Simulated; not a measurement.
# The complex V_Si-H in SiO2 (P3_121) at charge −3, part 2 of 2

Aim: the structure, spin and electronic states of V_Si-H in SiO2 (P3_121) with charge −3. The model is a cell of 72 host atoms with 1 Si taken out and 1 H put in.

Plane-wave PAW DFT, r2SCAN and PBEsol; relaxation and single points of a defect supercell at fixed charge in a uniform background.

So far. Step 2 (Relaxation, r2SCAN): Neighbours of the added atoms: H72: O9 1.03, O13 1.57, Si37 2.46 Å.

**3. Single point**

Level of this step: plane-wave PAW DFT, r2SCAN; single point of a charged defect supercell on the structure relaxed with r2SCAN; PAW set soft_1.

Defect states can disperse in a cell of this size, so the energy is taken again at a 2×2×2 shifted mesh, on the relaxed structure. This run also reports how far each state near the gap is spread, and the spin density at the nuclei.

The sampling is now a 2×2×2 shifted mesh.

The input, qm3_M2.point/input.yaml:

```yaml
crystal:
  checkpoint: "../qm3_M2.relax.run"
  host: checkpoint
total_charge: -3
basis:
  ecutwfc: 500
  xc_grid: 2
hamiltonian:
  xc: r2scan
  pseudopotentials: { kind: paw, paw: { folder: soft_1 } }
kpoints:
  mp_grid: { grid: [2, 2, 2], shift: [0.5, 0.5, 0.5] }
magnetization:
  spin_polarized: true
  initial_magnetization: 2
  spin_locking: { lock_magnetization: hard }
scf:
  occupations: { method: fermi_dirac, width: 0.01 }
  max_iter: 100
output:
  forces: true
  eigenvalues: true
  charged_corrections:
    epsilon: [2.49, 2.49, 2.52]
    static_epsilon: [4.64, 4.64, 4.86]
    defect_position: [0.265514, 0.265514, 0.5]
  eigenstates: { localisation: true }
  populations: true
  efg: {}
checkpoint:
  read: "../qm3_M2.relax.run"
  write: "../qm3_M2.point.run"
  compress: false
  write_wavefunctions: false
  write_every: 100000
```

Command:

```sh
$ dft run input.yaml --threads 4 --pin off --max-ram 15073MiB --backend cpu --events-out ev --progress --plain --runs-dir out
```

Numbers of over 12 decimals in the logs are rounded to 6 here.

The log of the run:

```text
[...]
crystal.checkpoint: the structure is that of <dir>, a `relax` run, at its step 16: its result, under r2scan at a charge of -3 e; 72 atoms read, 0 with a starting moment; crystal.structure_sha256 for this input is
[...]
Crystal: 72 atoms, lattice volume = 908.797 Å³
Basis set: ecut = 500 eV, 23025 PW (Γ), exchange–correlation on 144×144×160 points (8 copies of the dense FFT grid, shifted against one another)
Bands: 265, of which v1, the nominal top of the filled ones, is band 192 counted from 1 (191 counted from 0)
Symmetry: 1 space group operations
[...]
k-points: 4 of 8 (time reversal used)
[...]
Stability of the state it starts from, as read at its close in the collinear treatment: not read, because the mixer in use, unlike msr1, does not test its closes by its own steps (another_mixer); its run was given moments
Starting moments: Σ|m| = 2 μB on 72 of 72 sites; this step starts from the density that it was given
[...]
SCF iter  10: F=-42070.013677 eV  HF=-42070.013677 eV  |F-HF|=3.99e-9  |Δ(HF+E_count)|=   2.62e-8  Δρ=9.99e-7 (↑7.97e-7 ↓9.99e-7)  dr2=2.15e-8  dr2_τ=2.54e-10  dr2_m=6.05e-10  M=2.000 μB ∫|m|=2.096 μB  ethr=1.91e-11  ⟨swp⟩=5.9  Hψ=6489  notcnv=0
SCF 1 converged in 10 iterations: F = -42070.013677 eV  dr2 = 2.15e-8
[...]
this state was not tested for a lower state beside it, because the mixer in use, unlike msr1, does not test its closes by its own steps (another_mixer; see scf.mixing.algorithm and scf.lower_state_search)
SCF converged after 10 iterations
Magnetization: 2.0000 μB (193.0000 up, 191.0000 down)
Absolute magnetization: 2.0962 μB (∫|ρ↑−ρ↓|, with the PAW one-centre terms)
[...]
Per-site moments (μB) at R_I (Å): [(0.001794, 0.664667), (0.00140909, 0.655426), (0.00204211, 0.663220), [... 69 left out ...]
Free energy (F): -42070.013677 eV
[...]
Internal energy: -42070.013677 eV  (E = F + TS)
E sigma→0 (E₀):  -42070.013677 eV
Fermi energy:    6.771582 (↑ 9.357436, ↓ 4.098619) eV
[...]
--- Forces (eV/Å), atoms counted from 1 ---
  atom   1  Si     0.00158243    -0.00106072     0.00082042
  atom   2  Si     0.02042228     0.01364185     0.00729961
  [... 1 atom left out ...]
  atom   4  O     -0.00945685    -0.00244020    -0.00016030
  [... 3 atoms left out ...]
  atom   8  O      0.01330014    -0.01122354     0.00494282
  atom   9  O     -0.00001861     0.01755470     0.00634533
  [... 1 atom left out ...]
  atom  11  Si    -0.00587748     0.01347035    -0.00753894
  [... 1 atom left out ...]
  atom  13  O     -0.00225285     0.00993157     0.00781310
  [... 1 atom left out ...]
  atom  15  O      0.00048074    -0.00949314    -0.00449487
  [... 13 atoms left out ...]
  atom  29  Si     0.00376325    -0.00549055    -0.01126135
  [... 7 atoms left out ...]
  atom  37  Si    -0.01646126    -0.00250119     0.00043514
  [... 34 atoms left out ...]
  atom  72  H      0.00672650    -0.00909930    -0.00371830
  max |Σ_I F_I| component: 1.83e-3 eV/Å
--- PAW observables at the nuclei: V_zz in 10²¹ V/m², potentials from the cell's mean, atoms counted from 1 ---
  [... 2 lines on atoms farther from the defect left out ...]
  atom   2  Si V_zz =    -4.733395   η = 0.0494   by run symmetry: allowed
            electrostatic potential = -1354.538463 V   contact ρ = 12846.360936 e/Å³   contact ρ_s (e/Å³): all electrons +0.021309, valence +0.024789
  [... 2 lines on atoms farther from the defect left out ...]
  atom   4  O  V_zz =   +11.364236   η = 0.8786   by run symmetry: allowed
[...]
atom   8  O  V_zz =    +9.861695   η = 0.2078   by run symmetry: allowed
[...]
atom   9  O  V_zz =   +10.918447   η = 0.2772   by run symmetry: allowed
[...]
atom  11  Si V_zz =    -4.536690   η = 0.1148   by run symmetry: allowed
[...]
atom  13  O  V_zz =    +5.344826   η = 0.0269   by run symmetry: allowed
[...]
atom  15  O  V_zz =   +12.300560   η = 0.7916   by run symmetry: allowed
[...]
atom  29  Si V_zz =    -5.793584   η = 0.1289   by run symmetry: allowed
[...]
atom  37  Si V_zz =    -3.186024   η = 0.2774   by run symmetry: allowed
[...]
atom  72  H  V_zz =    +2.060318   η = 0.0518   by run symmetry: allowed
[...]
F Makov-Payne    = n/a  (the rows are of the electrons' constant alone; dft place-levels tells what screens the charge)
[...]
--- Band table (eV; the first three rows and the last of 8) ---
[...]
[... further k-points left out ...]
--- Löwdin populations: 72 sites ---
  site symbol       q [e]    m [muB]
     0     Si      2.2418     0.0293
     1     Si      2.2808     0.0095
  [... 1 atom left out ...]
     3      O      6.6694     0.4656
  [... 3 atoms left out ...]
     7      O      6.7953     0.0051
     8      O      6.7647     0.0027
  [... 1 atom left out ...]
    10     Si      2.2826     0.0082
  [... 1 atom left out ...]
    12      O      6.8685     0.0066
  [... 1 atom left out ...]
    14      O      6.6484     0.4962
  [... 13 atoms left out ...]
    28     Si      2.3186     0.0146
  [... 7 atoms left out ...]
    36     Si      2.2559     0.0194
  [... 34 atoms left out ...]
    71      H      0.5917     0.0039
  spilling = 0.014012 (of n_electrons = 384.000000)
```

Run time: 4 min. Hardware: 4 threads of Arm Neoverse V2, shared host; peak memory 6.2 GiB.

Reading the cycles: dr2 is the Hartree energy of the density residual (eV), the measure of convergence; HF is the Harris–Foulkes estimate of the energy, which meets the free energy F at convergence.

Under r2SCAN at a 2×2×2 shifted mesh the largest force component on this structure is 0.03 eV/Å.

From eigenstates.tsv, first k-point; energies on the run's zero. The participation number counts the atoms that a state is spread over, of 72; bands count from 0.

```csv
spin,band,energy (eV),occupation,participation,largest share on,share
down,185,2.147,1.00,5.0,O9,0.38
down,186,2.968,1.00,4.4,O15,0.34
down,187,3.188,1.00,4.4,O4,0.33
down,188,3.259,1.00,3.4,O4,0.39
down,189,3.626,1.00,2.4,O13,0.62
down,190,3.689,1.00,2.5,O13,0.61
down,191,4.508,0.00,2.8,O15,0.43
down,192,9.110,0.00,62.3,O60,0.02
down,193,9.782,0.00,49.4,O22,0.04
down,194,9.872,0.00,49.0,O5,0.05
down,195,10.090,0.00,56.8,O66,0.04
up,187,2.504,1.00,3.2,O4,0.43
up,188,2.742,1.00,4.5,O15,0.34
up,189,2.926,1.00,3.5,O4,0.40
up,190,3.568,1.00,1.9,O13,0.72
up,191,3.596,1.00,1.8,O13,0.74
up,192,9.036,1.00,61.9,O60,0.02
up,193,9.711,0.00,48.7,O22,0.04
up,194,9.796,0.00,48.8,O5,0.05
up,195,10.022,0.00,57.0,O66,0.04
up,196,10.498,0.00,52.6,O26,0.04
up,197,10.655,0.00,57.8,O69,0.03
```

Under r2SCAN at the first k-point of a 2×2×2 shifted mesh, the highest filled state is spin up, spread over 62 of 72 atoms, and the lowest empty one, 4.53 eV below it, is spin down, spread over 3 of 72 atoms.

Valence electrons by atom (Löwdin), nearest atoms first, with the excess over far atoms of the same element, which can also hold differences between inequivalent host sites (the log counts sites from 0):

```csv
atom,distance from the centre (Å),electrons,excess
H72,1.14,0.592,-
O4,1.70,6.669,-0.135
O15,1.70,6.648,-0.156
O13,1.79,6.868,0.065
O9,1.80,6.765,-0.039
Si2,2.87,2.281,0.037
Si11,2.90,2.283,0.039
Si29,2.92,2.319,0.075
```

The largest moments in the atoms' spheres: O15 0.36, O4 0.34, O16 0.02, O6 0.02, O43 0.01, O32 0.01 μB.

Isotropic hyperfine couplings from the contact spin densities (Fermi contact term with core polarisation, no dipolar part), the largest:

```csv
atom,isotope,distance from the centre (Å),contact spin density (e/Å³),A (MHz)
O4,17O,1.70,1.06,-47.6
O15,17O,1.70,1.01,-45.4
O40,17O,6.63,0.748,-33.6
Si36,29Si,7.24,0.485,-32.0
O22,17O,5.83,0.689,-31.0
O53,17O,5.83,0.684,-30.7
O60,17O,5.86,0.682,-30.6
O71,17O,6.30,0.667,-30.0
O58,17O,6.31,0.666,-29.9
O48,17O,5.75,0.664,-29.8
```

**4. Single point, PBEsol**

PBEsol on the same structure is run to see how far the result rests on the functional, though not on the errors that semilocal functionals share; the sampling changes too, to one point at (¼, ¼, ¼), so differences hold both changes.

The sampling is now one point at (¼, ¼, ¼).

The input, qm3_M2.pbesol/input.yaml:

```yaml
crystal:
  checkpoint: "../qm3_M2.relax.run"
  host: checkpoint
total_charge: -3
basis:
  ecutwfc: 420
  xc_grid: 2
hamiltonian:
  xc: pbesol
  pseudopotentials: { kind: paw, paw: { folder: soft_1 }, xc_functional: pbe }
kpoints:
  mp_grid: { grid: [1, 1, 1], shift: [0.25, 0.25, 0.25] }
magnetization:
  spin_polarized: true
  initial_magnetization: 2
  spin_locking: { lock_magnetization: hard }
scf:
  occupations: { method: fermi_dirac, width: 0.01 }
  max_iter: 100
output:
  forces: true
  eigenvalues: true
  charged_corrections:
    epsilon: [2.49, 2.49, 2.52]
    static_epsilon: [4.64, 4.64, 4.86]
    defect_position: [0.265514, 0.265514, 0.5]
checkpoint:
  write: "../qm3_M2.pbesol.run"
  compress: false
  write_wavefunctions: false
  write_every: 100000
```

The log of the run:

```text
[...]
Crystal: 72 atoms, lattice volume = 908.797 Å³
Basis set: ecut = 420 eV, 17845 PW (Γ), exchange–correlation on 144×144×150 points (8 copies of the dense FFT grid, shifted against one another)
Bands: 265, of which v1, the nominal top of the filled ones, is band 192 counted from 1 (191 counted from 0)
Symmetry: 1 space group operations
[...]
k-points: 1
[...]
Starting moments: Σ|m| = 2 μB on 2 of 72 sites
[...]
SCF iter   1: F=—  HF=-41309.509741 eV  |F-HF|=—  |Δ(HF+E_count)|=         —  Δρ=5.49e-2 (↑5.38e-2 ↓5.49e-2)  dr2=9.52e1  dr2_m=5.31e-1  M=2.000 μB ∫|m|=2.094 μB  β_m=0.30  ethr=3.10e-3  ⟨swp⟩=6.0  Hψ=2359  notcnv=0  defer=52
[...]
E sigma→0 (E₀):  -41284.654188 eV
Fermi energy:    6.439476 (↑ 8.950488, ↓ 4.075886) eV
[...]
--- Forces (eV/Å), atoms counted from 1 ---
  atom   1  Si    -0.00960057    -0.01759380    -0.00193430
  atom   2  Si     0.06088061     0.01558421     0.03058225
  [... 1 atom left out ...]
  atom   4  O      0.23899324    -0.06270138     0.11009139
  [... 3 atoms left out ...]
  atom   8  O      0.08600149    -0.09881769     0.09519332
  atom   9  O      0.25000972    -0.04304801     0.11217558
  [... 1 atom left out ...]
  atom  11  Si    -0.10079624     0.11190165    -0.03581693
  [... 1 atom left out ...]
  atom  13  O      0.32195603    -0.15967148    -0.38314255
  [... 1 atom left out ...]
  atom  15  O     -0.11760476     0.15600476    -0.10440054
  [... 13 atoms left out ...]
  atom  29  Si    -0.06872967     0.03536029     0.09856559
  [... 7 atoms left out ...]
  atom  37  Si    -0.01761094     0.04242028     0.03156819
  [... 34 atoms left out ...]
  atom  72  H     -0.46240719     0.18407238     0.15104816
  max |Σ_I F_I| component: 1.68e-5 eV/Å
[...]
--- Band table (eV) ---
[...]
[key lines of the parts left out:]
SCF converged after 14 iterations
Magnetization: 2.0000 μB (193.0000 up, 191.0000 down)
Free energy (F): -41284.654188 eV
```

Run time: 40 s. Hardware: 4 threads; peak memory 2.5 GiB.

Under PBEsol at one point at (¼, ¼, ¼) the largest force component on this structure is 0.46 eV/Å, so it isn't at rest in these settings.

The largest moments in the atoms' spheres: O15 0.33, O4 0.32, O16 0.02, O6 0.02, O13 0.01, O43 0.01 μB.

**5. Summary of results**

```
charge                                                                 : −3
total moment                                                           : 2.00 μB, locked in the input
energy over the lowest state of this charge, uncorrected               : 4.58 eV
energy gained in the first finished relaxation of this state as set up : 4.00 eV, from the start as set up
largest displacement from the places given at the start (r2SCAN)       : 0.77 Å
atoms nearest to the centre (r2SCAN)                                   : H 1.14, O 1.70, O 1.70, O 1.79, O 1.80, Si 2.87, Si 2.90, Si 2.92 Å
highest filled state at the first k-point                              : spin up, spread over 62 of 72 atoms
lowest empty state at the first k-point                                : 4.53 eV below it, spin down, spread over 3 of 72 atoms
largest contact hyperfine coupling                                     : -48 MHz (17O, O4)
```

At charge −3 the cell relaxes by 4.00 eV from its start (a figure that depends in part on that start) in its first finished relaxation; after the last one (r2SCAN) atoms stand up to 0.77 Å from the places given at the start; at the first k-point the highest filled state is spread over 62 of 72 atoms and the lowest empty one lies 4.53 eV below it. Another run of this charge, with another spin or start, lies 4.58 eV lower under r2SCAN at a 2×2×2 shifted mesh, so this is not the ground state. The energy fell by 3.997 eV from the randomly displaced start; against the sites as typed, H72 ends farthest off, by 0.77 Å, once the mean shift is taken out. Keep in mind: r2SCAN makes the gap too small and tends to spread out bound carriers.

[Logs are printed without paths, hosts, clocks, repeated set-up lines and the standing remarks that a program may print on its own settings, such as how far it seeks lower states.]

[Hosts, paths, dates, database ids (printed as entryN), source tags and the programs' standing remarks are cut or masked in the printed files.]

[A defect's name tells the site on which it was built; relaxed atoms can leave that site.]

[For some hosts the program warned that the k-mesh of the response run may be too coarse for force constants and the static dielectric constant; such warnings are not shown here.]
